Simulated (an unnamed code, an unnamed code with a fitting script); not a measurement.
## Volume and stiffness of KCdCO3F (P-6m2) on a ladder of methods

Do cheaper functionals agree with RPA on volume and stiffness of KCdCO3F (P-6m2)?

Main program and level: unnamed code; density functionals and EXX+RPA, plane waves.

In doubt: RPA on norm-conserving files with a d shell is listed as unsure (step 7), so the values of those runs are not to be relied on.

### 1. The structure

It takes space group P-6m2 (No. 187, hexagonal). The conventional cell has a = 5.132 Å, b = 5.132 Å, c = 4.432 Å, α = 90.00°, β = 90.00°, γ = 120.00°. Nearest to K lie 6 O at 2.78 Å and 3 F at 2.96 Å. Nearest to Cd lie 2 F at 2.22 Å and 6 O at 2.57 Å. Nearest to C lie 3 O at 1.29 Å. Nearest to O lie 1 C at 1.29 Å and 2 Cd at 2.57 Å and 2 K at 2.78 Å. Nearest to F lie 2 Cd at 2.22 Å and 3 K at 2.96 Å. Farther neighbours and most contacts between anions are not listed.

Geometry: measured cell, ions relaxed with PBE, cell scaled evenly, ions relaxed with PBE. The runs that relaxed it are not among those shown. The program's search for lower electronic states was switched off, so nothing shows that the state found is the lowest.

### 2. Energy LDA

This step: DFT, LDA, plane waves, PAW.

input.yaml

```yaml
crystal:
  lattice:
    - [5.1324, 0.0, 0.0]
    - [-2.5662, 4.4447887824, 0.0]
    - [0.0, 0.0, 4.4324]
  atoms:
    - { symbol: K, position: [0.0, 0.0, 0.0] }
    - { symbol: Cd, position: [0.6666666667, 0.3333333333, 0.5] }
    - { symbol: C, position: [0.3333333333, 0.6666666667, 0.5] }
    - { symbol: O, position: [0.187896259, 0.375792518, 0.5] }
    - { symbol: O, position: [0.187896259, 0.812103741, 0.5] }
    - { symbol: O, position: [0.624207482, 0.812103741, 0.5] }
    - { symbol: F, position: [0.6666666667, 0.3333333333, 0.0] }
kpoints:
  mp_grid: { grid: [6, 6, 6] }
hamiltonian:
  xc: lda
  pseudopotentials: { kind: paw, source: dft }
scf:
  occupations: { method: fixed }
  n_extra_bands: 6
  lower_state_search: "off"
  convergence: { dr2_threshold: 1.0e-09 }
output:
  eigenvalues: true
```

Launch:

```sh
> dft run input.yaml --threads 8 --pin off --max-ram 18432MiB --backend cpu --events-out ev --progress --plain --runs-dir out
```

Numbers of over 12 decimals in the logs are rounded to 6 here.

Output:

```text
scf.n_extra_bands = 6 over 29 filled bands (N_el = 58.0): the run solves 35 bands
Engine: dft, aarch64-unknown-linux-gnu
Pseudopotentials: kind: paw
Pseudopotential: K, paw, valence charge 9, recommended cutoff 390 eV (normal), K.paw
Pseudopotential: Cd, paw, valence charge 20, recommended cutoff 520 eV (normal), Cd.paw
Pseudopotential: C, paw, valence charge 4, recommended cutoff 820 eV (normal), C.paw
Pseudopotential: O, paw, valence charge 6, recommended cutoff 930 eV (normal), O.paw
Pseudopotential: F, paw, valence charge 7, recommended cutoff 1050 eV (normal), F.paw
Functional definition: SPW92
  exchange = slater_x
  correlation = pw_c
Crystal: 7 atoms, lattice volume = 101.114 Å³
Basis set: ecut = 1050 eV, 7829 PW (Γ)
Bands: 35, of which v1, the nominal top of the filled ones, is band 29 counted from 1 (28 counted from 0)
Symmetry: 12 space group operations
Space group: P-6m2 (ITA 187), of the structure as read, at distance tolerance 4.7e-5 Å
k-points: 28 of 216 (time reversal used)
Non-local potential: K, projectors of the file, l = 0: 2, l = 1: 2, l = 2: 2, l = 3: 1
Non-local potential: Cd, projectors of the file, l = 0: 3, l = 1: 3, l = 2: 2, l = 3: 2
Non-local potential: C, projectors of the file, l = 0: 2, l = 1: 2
Non-local potential: O, projectors of the file, l = 0: 2, l = 1: 2, l = 2: 1
Non-local potential: F, projectors of the file, l = 0: 2, l = 1: 2, l = 2: 1
PAW form: soft (Blöchl's): semilocal exchange-correlation on the pseudo side does not see the compensation charge
PAW frozen core: K, regenerated for the run's functional, and the local potential with it (the file was generated under x = pbe(κ = 0.804, μ = 0.219515), c = pbe(β = 0.066725))
PAW frozen core: Cd, regenerated for the run's functional, and the local potential with it (the file was generated under x = pbe(κ = 0.804, μ = 0.219515), c = pbe(β = 0.066725))
PAW frozen core: C, regenerated for the run's functional, and the local potential with it (the file was generated under x = pbe(κ = 0.804, μ = 0.219515), c = pbe(β = 0.066725))
PAW frozen core: O, regenerated for the run's functional, and the local potential with it (the file was generated under x = pbe(κ = 0.804, μ = 0.219515), c = pbe(β = 0.066725))
PAW frozen core: F, regenerated for the run's functional, and the local potential with it (the file was generated under x = pbe(κ = 0.804, μ = 0.219515), c = pbe(β = 0.066725))
PAW one-centre angular grid: K, 194 points (default); XC on 64 Gauss nodes
PAW one-centre angular grid: Cd, 590 points (default); XC on 64 Gauss nodes
PAW one-centre angular grid: C, 110 points (default); XC on 64 Gauss nodes
PAW one-centre angular grid: O, 110 points (default); XC on 64 Gauss nodes
PAW one-centre angular grid: F, 110 points (default); XC on 64 Gauss nodes
Initial density: superposition of atomic densities (chi_scale 0.1, normalization cell, long waves kept (reshape's long-wave potential 0.01 eV rms))
Initial wavefunctions: pseudopotential atomic-orbital guess
Functional: x = slater, c = lda
SCF iter   1: F=—  HF=-12327.210226 eV  |F-HF|=—  |Δ(HF+E_count)|=         —  Δρ=1.80e-1  dr2=2.96e1  ethr=3.10e-3  ⟨swp⟩=5.0  Hψ=4024  notcnv=0  defer=104
preconditioner: auto → Resta (q_TF=auto, 2.487 Å⁻¹)  ε∞=3.9  [insulator: Δε(μ)=0.492 eV  Ē_g=15.089 eV  n_scr=26 (ndim 8)  ℏωp=25.6 eV  f_vac=0.080  ε∞_Penn≈3.9]
SCF iter   2: F=—  HF=-12321.130077 eV  |F-HF|=—  |Δ(HF+E_count)|=    6.08e0  Δρ=9.27e-2  dr2=5.01e0  ethr=3.10e-3  ⟨swp⟩=3.9  Hψ=2610  notcnv=0  defer=93
SCF iter   3: F=—  HF=-12319.875806 eV  |F-HF|=—  |Δ(HF+E_count)|=    1.25e0  Δρ=2.52e-2  dr2=7.01e-1  ethr=3.10e-3  ⟨swp⟩=2.5  Hψ=1978  notcnv=0  defer=91
SCF iter   4: F=—  HF=-12319.646024 eV  |F-HF|=—  |Δ(HF+E_count)|=   2.30e-1  Δρ=8.48e-3  dr2=1.08e-1  ethr=1.21e-3  ⟨swp⟩=2.1  Hψ=1831  notcnv=0  defer=110
SCF iter   5: F=—  HF=-12319.613141 eV  |F-HF|=—  |Δ(HF+E_count)|=   3.29e-2  Δρ=3.00e-3  dr2=1.08e-2  ethr=1.87e-4  ⟨swp⟩=2.9  Hψ=1589  notcnv=0  defer=111
SCF iter   6: F=—  HF=-12319.613387 eV  |F-HF|=—  |Δ(HF+E_count)|=   2.46e-4  Δρ=2.43e-3  dr2=4.24e-3  ethr=1.86e-5  ⟨swp⟩=2.5  Hψ=1939  notcnv=0  defer=112
SCF iter   7: F=—  HF=-12319.612828 eV  |F-HF|=—  |Δ(HF+E_count)|=   5.59e-4  Δρ=5.57e-4  dr2=3.07e-4  ethr=7.31e-6  ⟨swp⟩=2.5  Hψ=1679  notcnv=0  defer=112
SCF iter   8: F=—  HF=-12319.612998 eV  |F-HF|=—  |Δ(HF+E_count)|=   1.70e-4  Δρ=1.21e-4  dr2=1.79e-5  ethr=5.29e-7  ⟨swp⟩=2.2  Hψ=1534  notcnv=0  defer=111
SCF iter   9: F=—  HF=-12319.613005 eV  |F-HF|=—  |Δ(HF+E_count)|=   6.70e-6  Δρ=4.71e-5  dr2=2.87e-6  ethr=3.09e-8  ⟨swp⟩=2.1  Hψ=1617  notcnv=0  defer=92
SCF iter  10: F=—  HF=-12319.613328 eV  |F-HF|=—  |Δ(HF+E_count)|=   3.23e-4  Δρ=1.17e-5  dr2=1.70e-7  ethr=4.94e-9  ⟨swp⟩=2.0  Hψ=1452  notcnv=0  defer=64
SCF iter  11: F=—  HF=-12319.613328 eV  |F-HF|=—  |Δ(HF+E_count)|=   5.51e-9  Δρ=3.23e-6  dr2=1.14e-8  ethr=2.94e-10  ⟨swp⟩=2.0  Hψ=1582  notcnv=0  defer=64
SCF iter  12: F=—  HF=-12319.613328 eV  |F-HF|=—  |Δ(HF+E_count)|=   1.83e-9  Δρ=1.59e-6  dr2=1.95e-9  ethr=1.97e-11  ⟨swp⟩=2.0  Hψ=1599  notcnv=0  defer=64
SCF iter  13: F=-12319.613328 eV  HF=-12319.613328 eV  |F-HF|=2.91e-11  |Δ(HF+E_count)|=  2.62e-10  Δρ=2.48e-7  dr2=5.13e-11  ethr=1.72e-12  ⟨swp⟩=11.6  Hψ=3768  notcnv=0
SCF 1 converged in 13 iterations: F = -12319.613328 eV  dr2 = 5.13e-11
[...]
SCF converged after 13 iterations
Free energy (F): -12319.613328 eV
Harris-Foulkes:  -12319.613328 eV  (|F-HF|=2.91e-11)
Internal energy: -12319.613328 eV  (E = F + TS)
E sigma→0 (E₀):  -12319.613328 eV
Fermi energy:    4.549885 eV
--- Per-component energies (eV) ---
  E_band       = -733.160546
  E_kinetic    = 2113.313675
  E_local      = -9028.549948  (includes V_loc(G=0)·N_el)
  E_nonlocal   = 2244.168147
  E_hartree    = 2790.604995
  E_xc         = -751.554930
  E_vxc        = -963.664844  (∫ρ·V_xc dr)
  E_paw        = -5342.247557  (= ΣΔE_a)
  E_vpaw       = -679.637677  (= ΣTr[D̂ρ^β])
  E_aug_tail   = 0.000033  (compensation charges beyond the density's cutoff)
  E_ewald      = -4346.837916
  E_core_change = 1.490174  (= ΣΔE_core)
  E_smearing   = -0.000000  (= −TS)
  E_closure    = 0.000000  (closes the sum)
  Σ components = -12319.613328   (vs F -12319.613328, Δ=0.00e0)
--- Band table (eV; the first three rows and the last of 28) ---
  k-point 0: bands = [... 25 lower, 2.7725, 3.1002, 3.1002, 4.5449, 6.1088, 10.3167, 10.5251, 13.1963, ... 2 higher]
  k-point 1: bands = [... 25 lower, 2.7431, 3.1184, 3.1184, 4.5461, 6.5334, 10.1644, 10.7322, 13.2681, ... 2 higher]
  k-point 2: bands = [... 25 lower, 2.6658, 3.1534, 3.1534, 4.5486, 7.5940, 9.8360, 10.8772, 13.3986, ... 2 higher]
  k-point 27: bands = [... 25 lower, 2.9497, 3.1299, 3.2316, 4.0954, 10.0993, 10.5501, 11.2237, 11.9244, ... 2 higher]
```

The job ended after 4.6 s (8 threads of Arm Neoverse V2, shared host; peak memory 1 GiB).

Reading the cycles: dr2 is the Hartree energy of the density residual (eV), the measure of convergence; HF is the Harris–Foulkes estimate of the energy, which meets the free energy F at convergence.

Total energy -12319.6133 eV.

### 3. Energy PBE

This step: DFT, PBE, plane waves, PAW.

Edit input.yaml of step 2 so:

```diff
@@ -16,3 +16,3 @@
 hamiltonian:
-  xc: lda
+  xc: pbe
   pseudopotentials: { kind: paw, source: dft }
```

Output:

```text
[...]
Crystal: 7 atoms, lattice volume = 101.114 Å³
Basis set: ecut = 1050 eV, 7829 PW (Γ)
Bands: 35, of which v1, the nominal top of the filled ones, is band 29 counted from 1 (28 counted from 0)
Symmetry: 12 space group operations
[...]
k-points: 28 of 216 (time reversal used)
[...]
--- Band table (eV; the first three rows and the last of 28) ---
  k-point 0: bands = [... 25 lower, 3.2042, 3.5215, 3.5215, 4.9490, 6.7806, 10.8286, 11.2826, 13.8375, ... 2 higher]
  k-point 1: bands = [... 25 lower, 3.1766, 3.5384, 3.5384, 4.9502, 7.1971, 10.6914, 11.4784, 13.9099, ... 2 higher]
  k-point 2: bands = [... 25 lower, 3.1055, 3.5707, 3.5707, 4.9526, 8.2384, 10.3952, 11.5877, 14.0481, ... 2 higher]
  k-point 27: bands = [... 25 lower, 3.3748, 3.5493, 3.6292, 4.5094, 10.7207, 11.0480, 11.9357, 12.5846, ... 2 higher]
[key lines of the parts left out:]
SCF converged after 13 iterations
Free energy (F): -12557.097356 eV
Fermi energy:    4.953738 eV
```

Wall time 4.6 s (8 threads); peak memory 1 GiB; 36 s of CPU time.

Total energy -12557.0974 eV.

### 4. Energy PBE-D3(BJ)

This step: DFT, PBE with D3(BJ) dispersion, plane waves, PAW.

Edit input.yaml of step 3 so:

```diff
@@ -18,2 +18,3 @@
   pseudopotentials: { kind: paw, source: dft }
+  dispersion: d3bj
 scf:
```

Output:

```text
[...]
Crystal: 7 atoms, lattice volume = 101.114 Å³
Basis set: ecut = 1050 eV, 7829 PW (Γ)
Bands: 35, of which v1, the nominal top of the filled ones, is band 29 counted from 1 (28 counted from 0)
Symmetry: 12 space group operations
[...]
k-points: 28 of 216 (time reversal used)
[...]
--- Band table (eV; the first three rows and the last of 28) ---
  k-point 0: bands = [... 25 lower, 3.2042, 3.5215, 3.5215, 4.9490, 6.7806, 10.8286, 11.2826, 13.8375, ... 2 higher]
  k-point 1: bands = [... 25 lower, 3.1766, 3.5384, 3.5384, 4.9502, 7.1971, 10.6914, 11.4784, 13.9099, ... 2 higher]
  k-point 2: bands = [... 25 lower, 3.1055, 3.5707, 3.5707, 4.9526, 8.2384, 10.3952, 11.5877, 14.0481, ... 2 higher]
  k-point 27: bands = [... 25 lower, 3.3748, 3.5493, 3.6292, 4.5094, 10.7207, 11.0480, 11.9357, 12.5846, ... 2 higher]
[key lines of the parts left out:]
SCF converged after 13 iterations
Free energy (F): -12558.082376 eV
Fermi energy:    4.953738 eV
```

Elapsed: 4.7 s, on 8 threads; peak memory 1 GiB.

Total energy -12558.0824 eV.

### 5. Energy HSE06

HSE06 mixes in a quarter of exact exchange at short range. Exchange couples all pairs of k points, which makes a full band path dear, so levels are read on the mesh and at chosen points.

This step: DFT, HSE06, plane waves, PAW.

Edit input.yaml of step 4 so:

```diff
@@ -14,7 +14,6 @@
 kpoints:
-  mp_grid: { grid: [6, 6, 6] }
+  mp_grid: { grid: [3, 3, 3] }
 hamiltonian:
-  xc: pbe
+  xc: hse06
   pseudopotentials: { kind: paw, source: dft }
-  dispersion: d3bj
 scf:
```

Output:

```text
[...]
davidson cushion auto → on  (no smearing: the cushion is to keep the highest requested band from converging to the state above it; pin scf.eigensolver.cushion to override)
Crystal: 7 atoms, lattice volume = 101.114 Å³
Basis set: ecut = 1050 eV, 7829 PW (Γ)
Bands: 35, of which v1, the nominal top of the filled ones, is band 29 counted from 1 (28 counted from 0)
Symmetry: 12 space group operations
[...]
k-points: 6 of 27 (time reversal used)
[...]
Fermi energy:    3.705328 eV
[...]
--- Band table (eV; the first three rows and the last of 6) ---
  k-point 0: bands = [... 25 lower, 1.9111, 2.3168, 2.3168, 3.7016, 7.3310, 11.6025, 11.7500, 14.5427, ... 2 higher]
  k-point 1: bands = [... 25 lower, 1.8274, 2.3670, 2.3670, 3.7053, 8.8146, 11.1031, 12.1068, 14.7823, ... 2 higher]
  k-point 2: bands = [... 25 lower, 1.7849, 2.3303, 2.3535, 3.5805, 8.8365, 11.6301, 11.7543, 14.3775, ... 2 higher]
  k-point 5: bands = [... 25 lower, 1.9499, 2.2008, 2.3565, 3.2554, 10.8022, 11.7089, 12.7521, 13.3342, ... 2 higher]
[key lines of the parts left out:]
Free energy (F): -12560.830398 eV
```

Run time: 20 s. Hardware: 8 threads; peak memory 6 GiB.

Total energy -12560.8304 eV.

### 6. Energy HSE06-D3(BJ)

This step: DFT, HSE06 with D3(BJ) dispersion, plane waves, PAW.

Edit input.yaml of step 5 so:

```diff
@@ -18,2 +18,3 @@
   pseudopotentials: { kind: paw, source: dft }
+  dispersion: d3bj
 scf:
```

Output:

```text
[...]
Crystal: 7 atoms, lattice volume = 101.114 Å³
Basis set: ecut = 1050 eV, 7829 PW (Γ)
Bands: 35, of which v1, the nominal top of the filled ones, is band 29 counted from 1 (28 counted from 0)
Symmetry: 12 space group operations
[...]
k-points: 6 of 27 (time reversal used)
[...]
SCF iter   1: F=—  HF=-12565.220305 eV  |F-HF|=—  |Δ(HF+E_count)|=         —  Δρ=1.69e-1  dr2=2.58e1  ethr=1.00e-1  ⟨swp⟩=6.7  Hψ=710  notcnv=0
[...]
Fermi energy:    3.705328 eV
[...]
--- Band table (eV; the first three rows and the last of 6) ---
  k-point 0: bands = [... 25 lower, 1.9111, 2.3168, 2.3168, 3.7016, 7.3310, 11.6025, 11.7500, 14.5427, ... 2 higher]
  k-point 1: bands = [... 25 lower, 1.8274, 2.3670, 2.3670, 3.7053, 8.8146, 11.1031, 12.1068, 14.7823, ... 2 higher]
  k-point 2: bands = [... 25 lower, 1.7849, 2.3303, 2.3535, 3.5805, 8.8365, 11.6301, 11.7543, 14.3775, ... 2 higher]
  k-point 5: bands = [... 25 lower, 1.9499, 2.2008, 2.3565, 3.2554, 10.8022, 11.7089, 12.7521, 13.3342, ... 2 higher]
[key lines of the parts left out:]
Free energy (F): -12561.960000 eV
```

Wall time 20 s (8 threads); peak memory 6 GiB.

Total energy -12561.9600 eV.

### 7. Energy RPA

The RPA correlation energy is summed at several response cutoffs, since it converges slowly from above.

This step: EXX+RPA on PBE, plane waves, norm-conserving pseudopotentials.

input.yaml, the sections that differ from step 6:

```yaml
hamiltonian:
  xc: pbe
  pseudopotentials: { kind: nc }
scf:
  occupations: { method: fixed }
  lower_state_search: "off"
  convergence: { dr2_threshold: 1.0e-09 }
output:
  rpa_energy:
    ecut_chi_ladder: [180, 210, 240, 270, 300]
    long_wavelength: optical_limit
    n_empty_bands: 421
basis:
  ecutwfc: 1320.0
  xc_grid: 3
# crystal, kpoints: as in step 6
```

Output:

```text
[...]
Crystal: 7 atoms, lattice volume = 101.114 Å³
Basis set: ecut = 1320 eV, 11079 PW (Γ), exchange–correlation on 192×192×162 points (27 copies of the dense FFT grid, shifted against one another)
Bands: 36, of which v1, the nominal top of the filled ones, is band 29 counted from 1 (28 counted from 0)
Symmetry: 12 space group operations
[...]
k-points: 6 of 27 (time reversal used)
[...]
SCF iter   1: F=—  HF=-7785.974190 eV  |F-HF|=—  |Δ(HF+E_count)|=         —  Δρ=1.74e-1  dr2=2.67e1  ethr=3.10e-3  ⟨swp⟩=6.8  Hψ=1009  notcnv=0  defer=27
[...]
SCF iter  13: F=-7778.588502 eV  HF=-7778.588502 eV  |F-HF|=7.73e-11  |Δ(HF+E_count)|=  7.82e-10  Δρ=4.97e-7  dr2=1.67e-10  ethr=1.72e-12  ⟨swp⟩=14.7  Hψ=1470  notcnv=0
SCF 1 converged in 13 iterations: F = -7778.588502 eV  dr2 = 1.67e-10
NSCF: frozen V_eff on 6 k-points
EXX+RPA screening: q 1/6 (q-point 4)
EXX+RPA screening: q 2/6 (q-point 3)
EXX+RPA screening: q 3/6 (q-point 6)
EXX+RPA screening: q 4/6 (q-point 2)
EXX+RPA screening: q 5/6
EXX+RPA screening: q 6/6 (q-point 1)
[...]
SCF converged after 13 iterations
Free energy (F): -7778.588502 eV
[...]
Internal energy: -7778.588502 eV  (E = F + TS)
E sigma→0 (E₀):  -7778.588502 eV
Fermi energy:    5.049367 eV
[...]
--- Band table (eV; the first three rows and the last of 6) ---
  k-point 0: bands = [... 25 lower, 3.3001, 3.6132, 3.6132, 5.0459, 6.8811, 10.9131, 11.3729, 13.9341, ... 3 higher]
  k-point 1: bands = [... 25 lower, 3.2007, 3.6625, 3.6625, 5.0494, 8.3340, 10.4816, 11.6799, 14.1440, ... 3 higher]
  k-point 2: bands = [... 25 lower, 3.1943, 3.6270, 3.6507, 4.9301, 8.3863, 10.9326, 11.3867, 13.8774, ... 3 higher]
  k-point 5: bands = [... 25 lower, 3.3691, 3.5202, 3.6574, 4.6204, 10.1869, 11.0474, 12.2744, 12.7759, ... 3 higher]
--- EXX+RPA: 3×3×3 mesh (6 irreducible q, 65/162 k–q pairs), 450 bands' worth read of 455 solved (the sum completed by the states above those read; Γ's head and wings end at those read), 29 occupied, 14 frequency nodes, the response taken to reach 1310.5 eV, pair-density box ratio 4, q→0 included in E_x (Coulomb truncated on the Wigner–Seitz cell) and E_c (k·p head, wings) ---
  smallest occupied→empty transition 1.832e0 eV, smallest direct gap 1.835e0 eV
  indirect gap at most 1.832e0 eV, over 6 k-points of the mesh
  E_x                     =      -930.183028 eV
  E_xc[n_v+n_c], E_xc[n_v] =     -1382.560362, -997.883927 eV (parent functional, the pass's orbitals; any nonlocal part keeps n_c)
  E_c ladder  E_cut^χ (eV)   ⟨N_G⟩      E_cut^sphere (eV)      E_c (eV)
                  180.00      558.0            180.75        -74.335908
                  210.00      700.7            210.40        -78.522799
                  240.00      856.6            240.54        -81.931987
                  270.00     1020.2            270.27        -84.666430
                  300.00     1197.4            300.72        -86.979397
  E_c(E_cut→∞)            =       -97.604534 ± 0.634571 eV  (E_cut^-3/2 fit over 5 rungs)
  S(q), 5 of 5 wave vectors   |q| (1/Å)       S_0(q)   S_0 (bands read)   S_RPA(q)   (top rung; structure_factors; the frequency nodes sum S_0 to within 1.4e-6)
    ( 0.0000,  0.3333,  0.0000)    0.47120     0.030627           0.030364   0.018357
    ( 0.0000,  0.0000,  0.3333)    0.47252     0.027902           0.027638   0.017536
    ( 0.0000,  0.3333,  0.3333)    0.66731     0.056285           0.055745   0.035412
    ( 0.3333,  0.3333,  0.0000)    0.81615     0.084107           0.083282   0.052499
    ( 0.3333,  0.3333,  0.3333)    0.94306     0.106382           0.105257   0.068489
  core–valence xc dropped  : E_EXX =     -7326.211168 eV   E_EXX+RPA =     -7423.815702 eV
  core–valence xc semilocal: E_EXX =     -7710.887603 eV   E_EXX+RPA =     -7808.492136 eV
```

It took 6.9 min on 8 threads; peak memory 8.5 GiB; 54 min of CPU time.

Numbers from this step:

- exact exchange energy: -930.1830 eV
- RPA correlation energy: -97.6045 eV

Extrapolated from these cutoffs, the correlation energy is -13.94 eV per atom (fit error 0.09); such a limit moves with the range of cutoffs.

RPA ladder, by row:

```
response cutoff (eV)  mean plane waves  sphere-equivalent cutoff (eV)  correlation energy (eV)
                 180               558                          180.8                   -74.34
                 210             700.7                          210.4                   -78.52
                 240             856.6                          240.5                   -81.93
                 270              1020                          270.3                   -84.67
                 300              1197                          300.7                   -86.98
```

(Part 1 of 2 ends here.)

[Paths, hosts, dates, memory and timing lines, banners, echoed tables and standing remarks are left out of the program output.]

[Logs are printed without paths, hosts, clocks, repeated set-up lines and the standing remarks that a program may print on its own settings, such as how far it seeks lower states.]

[Runs of the session that timed out or met a known fault of the program may be left out.]

[Hosts, paths, dates, database ids (printed as entryN), source tags and the programs' standing remarks are cut or masked in the printed files.]
